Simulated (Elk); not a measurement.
**Magnetic state of CaMn2As2 from several starts**

Does CaMn2As2 prefer parallel or opposed moments, or none?

Program: Elk 11.2.3 (patched build). Level of theory: PBE; all-electron APW+lo, Dirac cores, scalar-relativistic bands. Results are calculated unless marked as measured.

## 1. The starting structure

The structure is trigonal, space group P-3m1 (No. 164). Conventional cell: a = 4.000 Å, b = 4.000 Å, c = 6.996 Å, α = 90.00°, β = 90.00°, γ = 120.00°. Nearest to Ca lie 6 As at 2.99 Å. Nearest to Mn lie 4 As at 2.41 to 2.44 Å. Nearest to As lie 4 Mn at 2.41 to 2.44 Å and 3 Ca at 2.99 Å. Farther neighbours are not listed.

The cell comes from a database of computed structures and need not be the stable phase.

## 2. Run 1 (ferro ++)

The parallel start comes first: it fits the smallest cell, keeps the most symmetry and shows whether parallel moments form.

The last three numbers of an atom's line are a seed field in its sphere. It points against the wanted moment and shrinks by the factor reducebf each loop.

elk.in reads:

```
tasks
  0
  33
  73

xctype
  20

rgkmax
  7.0

nempty
  8

swidth
  0.003675

reducebf
  0.5

epsengy
  1e-05

maxscl
  100

lmaxi
  3

spinpol
  .true.

sppath
  './'

avec
  7.55954268301 0.00000000000 0.00000000000
  -3.77977134160 6.54675600446 0.00000000000
  0.00000000000 0.00000000000 13.21964524523

atoms
  3
  'Ca.in'
  1
  0.0000000000 0.0000000000 0.0000000000   0.000000 0.000000 0.000000
  'Mn.in'
  2
  0.3333333300 0.6666666700 0.6158690000   0.000000 0.000000 -0.175000
  0.6666666700 0.3333333300 0.3841310000   0.000000 0.000000 -0.175000
  'As.in'
  2
  0.6666666700 0.3333333300 0.7290990000   0.000000 0.000000 0.000000
  0.3333333300 0.6666666700 0.2709010000   0.000000 0.000000 0.000000

ngridk
  10 10 6

plot3d
  0 0 0
  1 0 0
  0 1 0
  0 0 1
  21 21 35
```

Started as:

```console
OMP_NUM_THREADS=4 elk
```

Numbers of over 12 decimals in the logs are rounded to 6 here.

The program printed:

```text
Warning(init1): few empty states an atom for a second variation :    8.000000000
 they are its basis, with spin, DFT+U, afieldc (12 by default), in Hartree-Fock and RDMFT; 30 and more for pressures
Warning(gndstate): core states of species 3 leak from the muffin-tin :   0.3479747893E-03

--- INFO.OUT ---
┌─────────────────────────┐
│ Elk code version 11.2.3 │
└─────────────────────────┘

All units are atomic (Hartree, Bohr, etc.)

┌─────────────────────────────────────────────────┐
│ Ground-state run starting from atomic densities │
└─────────────────────────────────────────────────┘

Lattice vectors :
   7.559542683       0.000000000       0.000000000
  -3.779771342       6.546756004       0.000000000
   0.000000000       0.000000000       13.21964525

Reciprocal lattice vectors :
  0.8311594458      0.4798701298      -0.000000000
   0.000000000      0.9597402596       0.000000000
   0.000000000      -0.000000000      0.4752915219

Unit cell volume      :    654.2466078
Brillouin zone volume :   0.3791387078

Muffin-tin inner radius fraction :   0.1000000000E-01

Nuclei treated as point charges

Species : 1 (Ca)
 parameters loaded from : Ca.in
 name : calcium
 nuclear charge    :   -20.00000000
 electronic charge :    20.00000000
 atomic mass :    73057.72475
 muffin-tin radius :    2.400000000
 number of radial points in muffin-tin :    993
 inner part over the whole radius :   0.9970789793E-02
 number on inner part of muffin-tin    :    698
 approximate nuclear radius :   0.6614485811E-04
 number of mesh points to nuclear radius :    321
 atomic positions (lattice), magnetic fields (Cartesian) :
  1 :   0.00000000  0.00000000  0.00000000    0.00000000  0.00000000  0.00000000

Species : 2 (Mn)
 parameters loaded from : Mn.in
 name : manganese
 nuclear charge    :   -25.00000000
 electronic charge :    25.00000000
 atomic mass :    100145.9370
 muffin-tin radius :    2.255177290
 number of radial points in muffin-tin :    993
 inner part over the whole radius :   0.9980764890E-02
 number on inner part of muffin-tin    :    699
 approximate nuclear radius :   0.7074591925E-04
 number of mesh points to nuclear radius :    331
 atomic positions (lattice), magnetic fields (Cartesian) :
  1 :   0.33333333 -0.33333333 -0.38413100    0.00000000  0.00000000 -0.17500000
  2 :  -0.33333333  0.33333333  0.38413100    0.00000000  0.00000000 -0.17500000

Species : 3 (As)
 parameters loaded from : As.in
 name : arsenic
 nuclear charge    :   -33.00000000
 electronic charge :    33.00000000
 atomic mass :    136573.7220
 muffin-tin radius :    2.255177290
 number of radial points in muffin-tin :    993
 inner part over the whole radius :   0.9886192923E-02
 number on inner part of muffin-tin    :    701
 approximate nuclear radius :   0.7712558785E-04
 number of mesh points to nuclear radius :    343
 atomic positions (lattice), magnetic fields (Cartesian) :
  1 :  -0.33333333  0.33333333 -0.27090100    0.00000000  0.00000000  0.00000000
  2 :   0.33333333 -0.33333333  0.27090100    0.00000000  0.00000000  0.00000000

Total number of atoms per unit cell :    5
Total muffin-tin volume :    250.0780833
 ratio of muffin-tin to unit cell volume :   0.3822382574

Spin treatment :
 spin-polarised
 global magnetic field (Cartesian) :    0.000000000       0.000000000       0.000000000
 collinear magnetisation in z-direction

Number of Bravais lattice symmetries :   24
Number of crystal symmetries         :   12
Crystal has inversion symmetry
Real symmetric eigensolver will be used

k-point grid :     10    10     6
k-point offset :    0.000000000       0.000000000       0.000000000
k-point set is reduced with full crystal symmetry group
Total number of k-points :       72

Muffin-tin radius times maximum |G+k| :    7.000000000
 using average radius
Maximum |G+k| for APW functions       :    3.064608292
Maximum (1/2)|G+k|²                   :    4.695911992
Maximum |G| for potential and density :    12.00000000
Constant for pseudocharge density :    7
 order of it for each species :   14  14  14
 order of it for pair densities of each species (exact exchange by exxq0 0: 14) :   11   9   9
Radial integration step length :    1

G-vector grid sizes :     30    30    54
Number of G-vectors :    19113

Maximum angular momentum used for
 APW functions            :    8
 outer part of muffin-tin :    6
 inner part of muffin-tin :    3

Total nuclear charge    :   -136.0000000
Total core charge       :    66.00000000
Total valence charge    :    70.00000000
Total excess charge     :    0.000000000
Total electronic charge :    136.0000000

Effective Wigner radius, rₛ :    1.047220143

Number of empty states         :     40
Total number of valence states :    152
Total number of core states    :     66

Third-order local-orbitals added for an l without core states : T
Total number of local-orbitals :     94

Exchange-correlation functional :     20     0     0
 Perdew-Burke-Ernzerhof, Phys. Rev. Lett. 77, 3865 (1996)
 gradient requirement :    1
 generalised gradient approximation (GGA)

Smearing type :    3
 Fermi-Dirac
Smearing width :   0.3675000000E-02
Effective electronic temperature (K) :    1160.473216

Mixing type :    3
 Broyden mixing, J. Phys. A: Math. Gen. 17, L317 (1984)

Kohn-Sham potential initialised from atomic data

┌──────────────────────────────┐
│ Self-consistent loop started │
└──────────────────────────────┘

┌─────────────────┐
│ Loop number : 1 │
└─────────────────┘

Energies :
 Fermi                       :     0.129323
 sum of occupied eigenvalues :     -4365.0024792169
 electron kinetic            :      7657.5396713505
 core electron kinetic       :      7009.7560509688
 Coulomb                     :     -14869.488281818
 Coulomb potential           :     -11600.794288559
 nuclear-nuclear             :     -990.21591542417
 electron-nuclear            :     -16183.824068634
 Hartree                     :      2304.5517022404
 Madelung                    :     -9069.0911375379
 xc potential                :     -421.52068128877
 xc effective B-field        :    -0.224743
 external B-field            :      0.000000
 exchange                    :     -302.65091895847
 correlation                 :     -6.347640
 electron entropic           :    -0.43807900375084E-02
 total energy                :     -7520.9515505155
 (external B-field energy excluded from total)

Density of states at Fermi energy :    95.88001013
 (states/Hartree/unit cell)

Estimated indirect band gap :   0.9454009262E-04
 from k-point 12 to k-point 14
Estimated direct band gap   :   0.4669817588E-02
 at k-point 40

Charges :
 core                        :    66.00000000
 valence                     :    70.00000000
[...]
atom 2                    :    2.400979333
  species : 3 (As)
   atom 1                    :  -0.8679829586E-01
   atom 2                    :  -0.8679829586E-01
 total in muffin-tins        :    4.623533569
 total moment                :    4.776114577

┌─────────────────┐
│ Loop number : 2 │
└─────────────────┘

Energies :
 Fermi                       :     0.131361
 sum of occupied eigenvalues :     -4364.8140618243
 electron kinetic            :      7660.3760149765
 core electron kinetic       :      7011.2239676093
 Coulomb                     :     -14869.243021959
 Coulomb potential           :     -11601.299095396
 nuclear-nuclear             :     -990.21591542417
 electron-nuclear            :     -16182.820173972
 Hartree                     :      2303.7930674371
 Madelung                    :     -9068.5934742612
 xc potential                :     -423.67373300911
 xc effective B-field        :    -0.225621
 external B-field            :      0.000000
 exchange                    :     -302.61594521864
 correlation                 :     -6.347312
 electron entropic           :    -0.44144216879031E-02
 total energy                :     -7517.8346790939
 (external B-field energy excluded from total)

Density of states at Fermi energy :    96.67618873
 (states/Hartree/unit cell)

Estimated indirect band gap :   0.7205704029E-03
 from k-point 12 to k-point 14
Estimated direct band gap   :   0.4607108182E-02
 at k-point 5

Charges :
 core                        :    66.00000000
 valence                     :    70.00000000
 interstitial                :    7.919936301
 muffin-tins (core leakage)
  species : 1 (Ca)
   atom 1                    :    18.13508606     ( -0.1988726268E-06)
  species : 2 (Mn)
   atom 1                    :    23.81741592     ( -0.2210931047E-06)
   atom 2                    :    23.81741592     ( -0.2210931047E-06)
  species : 3 (As)
   atom 1                    :    31.15507290     (  0.3559576291E-03)
   atom 2                    :    31.15507290     (  0.3559576291E-03)
 total in muffin-tins        :    128.0800637
 total calculated charge     :    135.9987829
 total charge                :    136.0000000
 error                       :   0.1217050037E-02

Moments :
 interstitial                :   0.1578187136
 muffin-tins
  species : 1 (Ca)
   atom 1                    :  -0.4657566323E-02
  species : 2 (Mn)
   atom 1                    :    2.405177332
   atom 2                    :    2.405177332
  species : 3 (As)
   atom 1                    :  -0.8587084089E-01
   atom 2                    :  -0.8587084089E-01
 total in muffin-tins        :    4.633955416
 total moment                :    4.791774130

RMS change in Kohn-Sham potential (target) :    4.399982311     (  0.1000000000E-05)
Absolute change in total energy (target)   :    3.116871422     (  0.1000000000E-04)

[... loops 3 to 21 left out ...]

┌──────────────────┐
│ Loop number : 22 │
└──────────────────┘

Energies :
 Fermi                       :     0.241260
 sum of occupied eigenvalues :     -4351.6512143305
 electron kinetic            :      7655.8632863703
 core electron kinetic       :      7009.3768894880
 Coulomb                     :     -14867.159202534
 Coulomb potential           :     -11606.512886662
 nuclear-nuclear             :     -990.21591542417
 electron-nuclear            :     -16173.278872029
 Hartree                     :      2296.3355849192
 Madelung                    :     -9063.9027592035
 xc potential                :     -400.74068881260
 xc effective B-field        :    -0.260925
 external B-field            :      0.000000
 exchange                    :     -302.32264799419
 correlation                 :     -6.343402
 electron entropic           :    -0.45728953047737E-02
 total energy                :     -7519.9665395355
 (external B-field energy excluded from total)

Density of states at Fermi energy :    100.8988034
 (states/Hartree/unit cell)

Estimated indirect band gap :   0.1819929038E-03
 from k-point 29 to k-point 35
Estimated direct band gap   :   0.5503648463E-03
 at k-point 35

Charges :
 core                        :    66.00000000
 valence                     :    70.00000000
 interstitial                :    8.250093311
 muffin-tins (core leakage)
  species : 1 (Ca)
   atom 1                    :    18.19761610     ( -0.1987615406E-06)
  species : 2 (Mn)
   atom 1                    :    23.54172122     ( -0.2210937140E-06)
   atom 2                    :    23.54172122     ( -0.2210937140E-06)
  species : 3 (As)
   atom 1                    :    31.23442407     (  0.3479747864E-03)
   atom 2                    :    31.23442407     (  0.3479747864E-03)
 total in muffin-tins        :    127.7499067
 total calculated charge     :    135.9988272
 total charge                :    136.0000000
 error                       :   0.1172778518E-02

Moments :
 interstitial                :   0.3010546515
 muffin-tins
  species : 1 (Ca)
   atom 1                    :  -0.1172846297E-02
  species : 2 (Mn)
   atom 1                    :    2.562942003
   atom 2                    :    2.562942003
  species : 3 (As)
   atom 1                    :  -0.1006252169
   atom 2                    :  -0.1006252169
 total in muffin-tins        :    4.923460726
 total moment                :    5.224515378

RMS change in Kohn-Sham potential (target) :   0.8022376433E-07 (  0.1000000000E-05)
Absolute change in total energy (target)   :   0.8941419765E-05 (  0.1000000000E-04)

Convergence targets achieved

┌──────────────────┐
│ Loop number : 23 │
└──────────────────┘

Energies :
 Fermi                       :     0.241260
 sum of occupied eigenvalues :     -4351.6512119346
 electron kinetic            :      7655.8632873527
 core electron kinetic       :      7009.3768916356
 Coulomb                     :     -14867.159201229
 Coulomb potential           :     -11606.512887759
 nuclear-nuclear             :     -990.21591542417
 electron-nuclear            :     -16173.278868253
 Hartree                     :      2296.3355824486
 Madelung                    :     -9063.9027573490
 xc potential                :     -400.74068572041
 xc effective B-field        :    -0.260926
 external B-field            :      0.000000
 exchange                    :     -302.32264839758
 correlation                 :     -6.343402
 electron entropic           :    -0.45728939045375E-02
 total energy                :     -7519.9665375911
 (external B-field energy excluded from total)

Density of states at Fermi energy :    100.8987808
 (states/Hartree/unit cell)

Estimated indirect band gap :   0.1819867310E-03
 from k-point 29 to k-point 35
Estimated direct band gap   :   0.5501663437E-03
 at k-point 35

Charges :
 core                        :    66.00000000
 valence                     :    70.00000000
 interstitial                :    8.250093350
 muffin-tins (core leakage)
  species : 1 (Ca)
   atom 1                    :    18.19761615     ( -0.1987601177E-06)
  species : 2 (Mn)
   atom 1                    :    23.54172105     ( -0.2210933836E-06)
   atom 2                    :    23.54172105     ( -0.2210933836E-06)
  species : 3 (As)
   atom 1                    :    31.23442420     (  0.3479747893E-03)
   atom 2                    :    31.23442420     (  0.3479747893E-03)
 total in muffin-tins        :    127.7499067
 total calculated charge     :    135.9988272
 total charge                :    136.0000000
 error                       :   0.1172778721E-02

Moments :
 interstitial                :   0.3010552565
 muffin-tins
  species : 1 (Ca)
   atom 1                    :  -0.1172636992E-02
  species : 2 (Mn)
   atom 1                    :    2.562946430
   atom 2                    :    2.562946430
  species : 3 (As)
   atom 1                    :  -0.1006255060
   atom 2                    :  -0.1006255060
 total in muffin-tins        :    4.923469211
 total moment                :    5.224524467

┌──────────────────────────────┐
│ Self-consistent loop stopped │
└──────────────────────────────┘

Warning : core states of species 3 leak from the muffin-tin :   0.3479747893E-03

Wrote STATE.OUT
```

Wall time 8.5 min (4 threads of Arm Neoverse V1, shared host); peak memory 0.6 GiB; 33 min of CPU time.

Spin moment in the muffin-tin sphere by atom:

```
atom  spin moment in the muffin-tin sphere (μB)
 Ca1                                       0.00
 Mn2                                       2.56
 Mn3                                       2.56
 As4                                      -0.10
 As5                                      -0.10
```

Numbers from this step:

- density of states at the Fermi level: 3.708 states/eV/cell
- moment between the spheres: 0.3011 μB
- magnetization: 5.225 μB
- final state: ferromagnetic

After 23 cycles the largest moment stands at 2.56 μB.

(Continued in part 2 of 3.)

[Logs and program files are shortened in this print: banners, set-up blocks, solver, clock and traceback lines can be left out without a mark of their own.]

[Logs are printed without paths, hosts, clocks, repeated set-up lines and the standing remarks that a program may print on its own settings, such as how far it seeks lower states.]

[Hosts, paths, dates, database ids (printed as entryN), source tags and the programs' standing remarks are cut or masked in the printed files.]

[Where a cell is said to come from a database of computed structures, the database is the Materials Project.]
